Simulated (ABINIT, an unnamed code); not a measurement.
**CaGaSiH (P3m1): one start, several treatments of the self-energy**

Aim: compare treatments of exchange, screening and correlation for the gap of CaGaSiH (P3m1).

Method: LDA and many-body steps on it, plane waves, in ABINIT 10.8.3.

### Step 1. Starting point

Symmetry: P3m1, No. 156, trigonal system. The conventional cell has a = 4.091 Å, b = 4.091 Å, c = 4.763 Å, α = 90.00°, β = 90.00°, γ = 120.00°. Ca has 3 H at 2.39 Å and 3 Si at 3.14 Å and 3 Ga at 3.17 Å nearest. Ga has 1 H at 1.75 Å and 3 Si at 2.43 Å nearest. Nearest to Si lie 3 Ga at 2.43 Å and 3 Ca at 3.14 Å. Nearest to H lie 1 Ga at 1.75 Å and 3 Ca at 2.39 Å. Farther neighbours are not listed.

The cell and positions come from the Crystallography Open Database and are kept as given unless a step says otherwise.

### Step 2. Empty states on the mesh, 3×3×2 mesh, 142 bands

This step: ABINIT 10.8.3; DFT, LDA, plane waves, norm-conserving pseudopotentials.

The sums over transitions need many empty states on a uniform mesh; this step solves for them.

run.abi

```
acell 3*1.0 Angstrom
rprim 
  4.091099999987 0.000000000003 0.000000000000
  -2.045549999996 3.542996529410 0.000000000000
  0.000000000000 0.000000000000 4.762800000000
ntypat 4
znucl 20 31 14 1
natom 4
typat 1 2 3 4
xred 
  0.333333333333 0.666666666667 0.000000000000
  -0.000000000000 0.000000000000 0.556800000000
  0.666666666667 0.333333333333 0.433700000000
  -0.000000000000 0.000000000000 0.925000000000
pp_dirpath "pseudos"
pseudos "Ca.upf, Ga.upf, Si.upf, H.upf"
ecut 45
ngkpt 3 3 2
nshiftk 1
shiftk 0 0 0
kptopt 1
chksymbreak 0
iscf -2
irdden 1
istwfk *1
nband 142
nbdbuf 12
tolwfr 1e-09
nstep 60
prtvol 0
indata_prefix "in"
outdata_prefix "out"
tmpdata_prefix "tmp"
```

Started as:

```console
OMP_NUM_THREADS=1 mpirun -n 4 abinit run.abi > log
```

Numbers of over 12 decimals in the logs are rounded to 6 here.

The program printed:

```text
.Version 10.8.3 of ABINIT. v10.8.2 released Aug 2026.

 Symmetries : space group P3 m 1 (#156); Bravais hP (primitive hexag.)
[... echo of the input left out ...]
== DATASET  1 ==================================================================
-   mpi_nproc: 4, omp_nthreads: 1 (-1 if OMP is not activated)

--- !DatasetInfo
iteration_state: {dtset: 1, }
dimensions: {natom: 4, nkpt: 6, mband: 142, nsppol: 1, nspinor: 1, nspden: 1, mpw: 6732, }
cutoff_energies: {ecut:  45.0, pawecutdg:  -1.0, }
[...]
2.57838    2.60019    2.62537    2.65468    2.65468    2.67650    2.72143    2.73529
   2.73529    2.83155    2.84406    2.84406    2.87955    2.92582    2.92582    2.95875
   2.95875    2.97932    2.98620    2.98621    3.01512    3.03747
 prteigrs : prtvol=0 or 1, do not print more k-points.

== END DATASET(S) ==============================================================
================================================================================

 -outvars: echo values of variables after computation  --------
            nband         142
             nkpt           6
          spgroup         156
 [... the other variables as echoed above ...]

 Calculation completed.
```

It took 71 s on 4 MPI ranks of Arm Neoverse V1, shared host; peak memory 0.4 GiB.

This step gave:

| Quantity | Value |
| --- | --- |
| gap | 0.3078 eV |
| k of the valence top | 0, 0, 0.5 |
| k of the conduction bottom | 0.3333, 0.3333, 0 |
| least direct gap | 1.210 eV |
| k points computed | 6 |
| lowest point of the top converged band, above the valence top | 68.0701 eV |

On this mesh the gap is 0.308 eV.

The density comes from a self-consistent run that is not shown.

### Step 3. Screening, 3×3×2 mesh, 63 bands, screening to 114.3 eV

The RPA dielectric matrix is built and inverted for each q.

This step: RPA screening on LDA, plane waves, norm-conserving pseudopotentials.

Edit run.abi of step 2 so:

```diff
@@ -22,10 +22,11 @@
 chksymbreak 0
-iscf -2
-irdden 1
 istwfk *1
-nband 142
-nbdbuf 12
-tolwfr 1e-09
-nstep 60
-prtvol 0
+occopt 1
+irdwfk 1
+optdriver 3
+nband 63
+ecuteps 4.2
+inclvkb 2
+awtr 1
+symchi 1
 indata_prefix "in"
```

The program printed:

```text
.Version 10.8.3 of ABINIT. v10.8.2 released Aug 2026.

 Symmetries : space group P3 m 1 (#156); Bravais hP (primitive hexag.)
[... echo of the input left out ...]
== DATASET  1 ==================================================================
-   mpi_nproc: 4, omp_nthreads: 1 (-1 if OMP is not activated)

--- !DatasetInfo
iteration_state: {dtset: 1, }
dimensions: {natom: 4, nkpt: 6, mband: 63, nsppol: 1, nspinor: 1, nspden: 1, mpw: 6732, }
cutoff_energies: {ecut:  45.0, pawecutdg:  -1.0, }
electrons: {nelect:   3.60000000E+01, charge:   0.00000000E+00, occopt:   1.00000000E+00, tsmear:   1.00000000E-02, }

 SCREENING: Calculation of the susceptibility and dielectric matrices

 Based on a program developped by R.W. Godby, V. Olevano, G. Onida, and L. Reining.
 Incorporated in ABINIT by V. Olevano, G.-M. Rignanese, and M. Torrent.
.Using double precision arithmetic ; gwpc =  8

[... cell and pseudopotentials left out ...]
--------------------------------------------------------------------------------

 ==== K-mesh for the wavefunctions ====
 Number of points in the irreducible wedge :     6
[... list of points left out ...]
 Together with  6 symmetry operations and time-reversal symmetry
 yields    18 points in the full Brillouin Zone.

 ==== Q-mesh for the screening function ====
 Number of points in the irreducible wedge :     6
[... list of points left out ...]
 Together with  6 symmetry operations and time-reversal symmetry
 yields    18 points in the full Brillouin Zone.

 setmesh: FFT mesh size selected  =    27x   27x   36
          total number of points  =        26244

 vcoul_init : cutoff-mode = AUXILIARY_FUNCTION
 q-points for optical limit:   1
     1)      0.000010    0.000020    0.000030

- screening: taking advantage of time-reversal symmetry
- Maximum band index for partially occupied states nbvw = 18
- Remaining bands to be divided among processors   nbcw = 45
- Number of bands treated by each node ~11

 Number of electrons calculated from density =   36.0000; Expected =   36.0000
 average of density, n =  0.077274
 r_s =    1.4564
 omega_plasma =   26.8146 [eV]

 calculating chi0 at frequencies [eV] :
  1    0.000000E+00    0.000000E+00
  2    0.000000E+00    2.681464E+01

--------------------------------------------------------------------------------
  q-point number  1        q = ( 0.000000, 0.000000, 0.000000) [r.l.u.]
--------------------------------------------------------------------------------
[... chi0 elements left out ...]
 For q-point:  0.000010 0.000020 0.000030
  dielectric constant =  35.7124
  dielectric constant without local fields =  39.6962

  Average fulfillment of the sum rule on Im[epsilon] for q-point    1 :     34.71  [%]
[... wings left out ...]
  q-point number  2        q = ( 0.333333, 0.000000, 0.000000) [r.l.u.]
--------------------------------------------------------------------------------
[... chi0 elements left out ...]
  Average fulfillment of the sum rule on Im[epsilon] for q-point    2 :     40.11  [%]

 [... 4 further q-points ...]
```

It took 14 s on 4 MPI ranks; peak memory 0.76 GiB; 58 s of CPU time.

Numbers from this step:

```yaml
eps_infinity_with_local_fields_on_this_mesh_along_the_program_s_q_direction: 35.71
the_same_without_local_fields: 39.70
plasma_frequency: 26.81 eV
plane_waves_in_the_screening_matrix: 201
```

Local fields lower ε∞ by 10 %. On a Γ-centred mesh this coarse the value itself is usually too large, while a short band sum pulls it down.

### Step 4. G0W0, Godby-Needs plasmon pole

The self-energy is evaluated for the states that the input lists, and the levels follow from it, in one-shot runs by the linearised quasiparticle equation.

This step: G0W0 on LDA, plane waves, norm-conserving pseudopotentials.

Edit run.abi of step 3 so:

```diff
@@ -25,8 +25,19 @@
 irdwfk 1
-optdriver 3
+optdriver 4
 nband 63
+gwcalctyp 0
+ecutsigx 45
+symsigma 1
+nkptgw 3
+kptgw 
+  0.0000000000 0.0000000000 0.5000000000
+  0.3333333333 0.3333333333 0.0000000000
+  0.0000000000 0.0000000000 0.0000000000
+bdgw 
+  16 21
+  17 20
+  17 21
 ecuteps 4.2
-inclvkb 2
-awtr 1
-symchi 1
+irdscr 1
+ppmodel 1
 indata_prefix "in"
```

The program printed:

```text
.Version 10.8.3 of ABINIT. v10.8.2 released Aug 2026.

 Symmetries : space group P3 m 1 (#156); Bravais hP (primitive hexag.)
[... echo of the input left out ...]
== DATASET  1 ==================================================================
-   mpi_nproc: 4, omp_nthreads: 1 (-1 if OMP is not activated)

--- !DatasetInfo
iteration_state: {dtset: 1, }
dimensions: {natom: 4, nkpt: 6, mband: 63, nsppol: 1, nspinor: 1, nspden: 1, mpw: 6732, }
cutoff_energies: {ecut:  45.0, pawecutdg:  -1.0, }
electrons: {nelect:   3.60000000E+01, charge:   0.00000000E+00, occopt:   1.00000000E+00, tsmear:   1.00000000E-02, }

 SIGMA: Calculation of the GW corrections

 Based on a program developped by R.W. Godby, V. Olevano, G. Onida, and L. Reining.
 Incorporated in ABINIT by V. Olevano, G.-M. Rignanese, and M. Torrent.
.Using double precision arithmetic ; gwpc =  8

[... cell and pseudopotentials left out ...]
--------------------------------------------------------------------------------

 ==== K-mesh for the wavefunctions ====
 Number of points in the irreducible wedge :     6
[... list of points left out ...]
 Together with  6 symmetry operations and time-reversal symmetry
 yields    18 points in the full Brillouin Zone.

 ==== Q-mesh for screening function ====
 Number of points in the irreducible wedge :     6
[... list of points left out ...]
 Together with  6 symmetry operations and time-reversal symmetry
 yields    18 points in the full Brillouin Zone.

 vcoul_init : cutoff-mode = AUXILIARY_FUNCTION
 q-points for optical limit:   1
     1)      0.000010    0.000020    0.000030
 setmesh: FFT mesh size selected  =    45x   45x   60
          total number of points  =       121500

 Number of electrons calculated from density =   36.0000; Expected =   36.0000
 average of density, n =  0.077274
 r_s =    1.4564
 omega_plasma =   26.8146 [eV]

 === KS Band Gaps ===
  >>>> For spin  1
   Minimum direct gap =   1.2101 [eV], located at k-point      :   0.0000  0.0000  0.5000
   Fundamental gap    =   0.3078 [eV], Top of valence bands at :   0.0000  0.0000  0.5000
                                       Bottom of conduction at :   0.3333  0.3333  0.0000
 SIGMA fundamental parameters:
 PLASMON POLE MODEL  1
 number of plane-waves for SigmaX                 6717
 number of plane-waves for SigmaC and W            201
 number of plane-waves for wavefunctions          6717
 number of bands                                    63
 number of independent spin polarizations            1
 number of spinorial components                      1
 number of k-points in IBZ                           6
 number of q-points in IBZ                           6
 number of symmetry operations                       6
 number of k-points in BZ                           18
 number of q-points in BZ                           18
 number of frequencies for dSigma/dE                 9
 frequency step for dSigma/dE [eV]                0.25
 number of omega for Sigma on real axis              0
 max omega for Sigma on real axis  [eV]           0.00
 zcut for avoiding poles [eV]                     0.10

 EPSILON^-1 parameters (SCR file):
 dimension of the eps^-1 matrix on file            201
 dimension of the eps^-1 matrix used               201
 number of plane-waves for wavefunctions          6717
 number of bands                                    63
 number of q-points in IBZ                           6
 number of frequencies                               2
 number of real frequencies                          1
 number of imag frequencies                          1

 matrix elements of self-energy operator (all in [eV])

 Perturbative Calculation

--- !SelfEnergy_ee
iteration_state: {dtset: 1, }
kpoint     : [   0.000,    0.000,    0.500, ]
spin       : 1
KS_gap     :    1.210
QP_gap     :    2.057
Delta_QP_KS:    0.847
data: !SigmaeeData |
     Band     E0 <VxcDFT>   SigX SigC(E0)      Z dSigC/dE  Sig(E)    E-E0       E
       16   5.770 -11.950 -13.342   1.458   0.777  -0.287 -11.899   0.051   5.822
       17   5.770 -11.950 -13.342   1.458   0.777  -0.287 -11.899   0.051   5.822
       18   6.122 -11.190 -12.229   1.029   0.775  -0.290 -11.197  -0.008   6.114
       19   7.332 -12.465  -7.466  -3.919   0.777  -0.286 -11.625   0.839   8.171
       20   7.379 -12.147  -6.988  -3.805   0.784  -0.276 -11.085   1.062   8.441
       21   7.379 -12.147  -6.988  -3.805   0.784  -0.276 -11.085   1.062   8.441

--- !SelfEnergy_ee
iteration_state: {dtset: 1, }
kpoint     : [   0.333,    0.333,    0.000, ]
spin       : 1
KS_gap     :    1.331
QP_gap     :    2.029
Delta_QP_KS:    0.698
data: !SigmaeeData |
     Band     E0 <VxcDFT>   SigX SigC(E0)      Z dSigC/dE  Sig(E)    E-E0       E
[...]
--- !SelfEnergy_ee
iteration_state: {dtset: 1, }
kpoint     : [   0.000,    0.000,    0.000, ]
spin       : 1
KS_gap     :    1.808
QP_gap     :    2.318
Delta_QP_KS:    0.510
data: !SigmaeeData |
     Band     E0 <VxcDFT>   SigX SigC(E0)      Z dSigC/dE  Sig(E)    E-E0       E
[...]
19   7.015 -11.327  -6.741  -3.724   0.781  -0.281 -10.654   0.673   7.689
       20   8.904 -11.262  -6.289  -4.067   0.779  -0.283 -10.556   0.706   9.610
       21   8.904 -11.262  -6.289  -4.067   0.779  -0.283 -10.556   0.706   9.610

== END DATASET(S) ==============================================================
================================================================================

 -outvars: echo values of variables after computation  --------
           etotal      0.0000000000E+00
            nband          63
             nkpt           6
          spgroup         156
 [... the other variables as echoed above ...]

 Calculation completed.
```

Wall time 8.3 s (4 MPI ranks); peak memory 0.63 GiB.

Numbers from this step:

- G0W0 gap on the points computed: 1.100 eV
- starting gap on the mesh: 0.3078 eV
- k of the valence top: 0, 0, 0.5
- k of the conduction bottom: 0.3333, 0.3333, 0
- Z at the valence top: 0.775
- Z at the conduction bottom: 0.787
- least direct G0W0 gap on the computed points: 2.029 eV

The gap on the mesh goes from 0.31 eV to 1.10 eV, a correction of +0.79 eV.

### Step 5. G0W0, von der Linden-Horsch plasmon pole

Edit run.abi of step 4 so:

```diff
@@ -41,3 +41,3 @@
 irdscr 1
-ppmodel 1
+ppmodel 3
 indata_prefix "in"
```

The program printed:

```text
.Version 10.8.3 of ABINIT. v10.8.2 released Aug 2026.

 Symmetries : space group P3 m 1 (#156); Bravais hP (primitive hexag.)
[... echo of the input left out ...]
== DATASET  1 ==================================================================
-   mpi_nproc: 4, omp_nthreads: 1 (-1 if OMP is not activated)

--- !DatasetInfo
iteration_state: {dtset: 1, }
dimensions: {natom: 4, nkpt: 6, mband: 63, nsppol: 1, nspinor: 1, nspden: 1, mpw: 6732, }
cutoff_energies: {ecut:  45.0, pawecutdg:  -1.0, }
electrons: {nelect:   3.60000000E+01, charge:   0.00000000E+00, occopt:   1.00000000E+00, tsmear:   1.00000000E-02, }

 SIGMA: Calculation of the GW corrections

 Based on a program developped by R.W. Godby, V. Olevano, G. Onida, and L. Reining.
 Incorporated in ABINIT by V. Olevano, G.-M. Rignanese, and M. Torrent.
.Using double precision arithmetic ; gwpc =  8

[... cell and pseudopotentials left out ...]
--------------------------------------------------------------------------------

 ==== K-mesh for the wavefunctions ====
 Number of points in the irreducible wedge :     6
[... list of points left out ...]
 Together with  6 symmetry operations and time-reversal symmetry
 yields    18 points in the full Brillouin Zone.

 ==== Q-mesh for screening function ====
 Number of points in the irreducible wedge :     6
[... list of points left out ...]
 Together with  6 symmetry operations and time-reversal symmetry
 yields    18 points in the full Brillouin Zone.

 vcoul_init : cutoff-mode = AUXILIARY_FUNCTION
 q-points for optical limit:   1
     1)      0.000010    0.000020    0.000030
 setmesh: FFT mesh size selected  =    45x   45x   60
          total number of points  =       121500

 Number of electrons calculated from density =   36.0000; Expected =   36.0000
[...]
number of plane-waves for wavefunctions          6717
 number of bands                                    63
 number of q-points in IBZ                           6
 number of frequencies                               2
 number of real frequencies                          1
 number of imag frequencies                          1

 matrix elements of self-energy operator (all in [eV])

 Perturbative Calculation

--- !SelfEnergy_ee
iteration_state: {dtset: 1, }
kpoint     : [   0.000,    0.000,    0.500, ]
spin       : 1
KS_gap     :    1.210
QP_gap     :    2.107
Delta_QP_KS:    0.897
data: !SigmaeeData |
     Band     E0 <VxcDFT>   SigX SigC(E0)      Z dSigC/dE  Sig(E)    E-E0       E
       16   5.770 -11.950 -13.342   1.112   0.841  -0.188 -12.186  -0.235   5.535
       17   5.770 -11.950 -13.342   1.112   0.841  -0.188 -12.186  -0.235   5.535
       18   6.122 -11.190 -12.229   0.707   0.841  -0.189 -11.469  -0.279   5.843
[...]
--- !SelfEnergy_ee
iteration_state: {dtset: 1, }
kpoint     : [   0.333,    0.333,    0.000, ]
spin       : 1
KS_gap     :    1.331
QP_gap     :    2.139
Delta_QP_KS:    0.808
data: !SigmaeeData |
     Band     E0 <VxcDFT>   SigX SigC(E0)      Z dSigC/dE  Sig(E)    E-E0       E
[...]
--- !SelfEnergy_ee
iteration_state: {dtset: 1, }
kpoint     : [   0.000,    0.000,    0.000, ]
spin       : 1
KS_gap     :    1.808
QP_gap     :    2.363
Delta_QP_KS:    0.556
data: !SigmaeeData |
     Band     E0 <VxcDFT>   SigX SigC(E0)      Z dSigC/dE  Sig(E)    E-E0       E
[...]
20   8.904 -11.262  -6.289  -4.329   0.847  -0.181 -10.716   0.546   9.449
       21   8.904 -11.262  -6.289  -4.329   0.847  -0.181 -10.716   0.546   9.449

== END DATASET(S) ==============================================================
================================================================================

 -outvars: echo values of variables after computation  --------
           etotal      0.0000000000E+00
            nband          63
             nkpt           6
          spgroup         156
 [... the other variables as echoed above ...]

 Calculation completed.
```

Run time: 6.3 s. Hardware: 4 MPI ranks; peak memory 0.6 GiB; 25 s of CPU time.

Numbers from this step:

- G0W0 gap on the points computed: 1.147 eV
- starting gap on the mesh: 0.3078 eV
- k of the valence top: 0, 0, 0.5
- k of the conduction bottom: 0.3333, 0.3333, 0
- Z at the valence top: 0.841
- Z at the conduction bottom: 0.852
- least direct G0W0 gap on the computed points: 2.107 eV

Against G0W0 in ABINIT (3×3×2 mesh, 63 bands, screening to 114.3 eV, Godby-Needs plasmon pole), the gap moves by +0.047 eV.

(Continued in part 2 of 2.)

[Paths, hosts, dates, memory and timing lines, banners, echoed tables and standing remarks are left out of the program output.]

[Logs are printed without paths, hosts, clocks, repeated set-up lines and the standing remarks that a program may print on its own settings, such as how far it seeks lower states.]

[Runs of the session that timed out or met a known fault of the program may be left out.]

[Hosts, paths, dates, database ids (printed as entryN), source tags and the programs' standing remarks are cut or masked in the printed files.]

[G0W0 gaps are taken among the corrected bands and points alone; a level outside them can change the order at an edge.]

[Where the unnamed code stands beside ABINIT at settings called matched, ABINIT's density can come from a denser mesh and the files from another edition; pairs whose starting gaps differed by over 0.03 eV were left out, so agreement reads better than it is.]
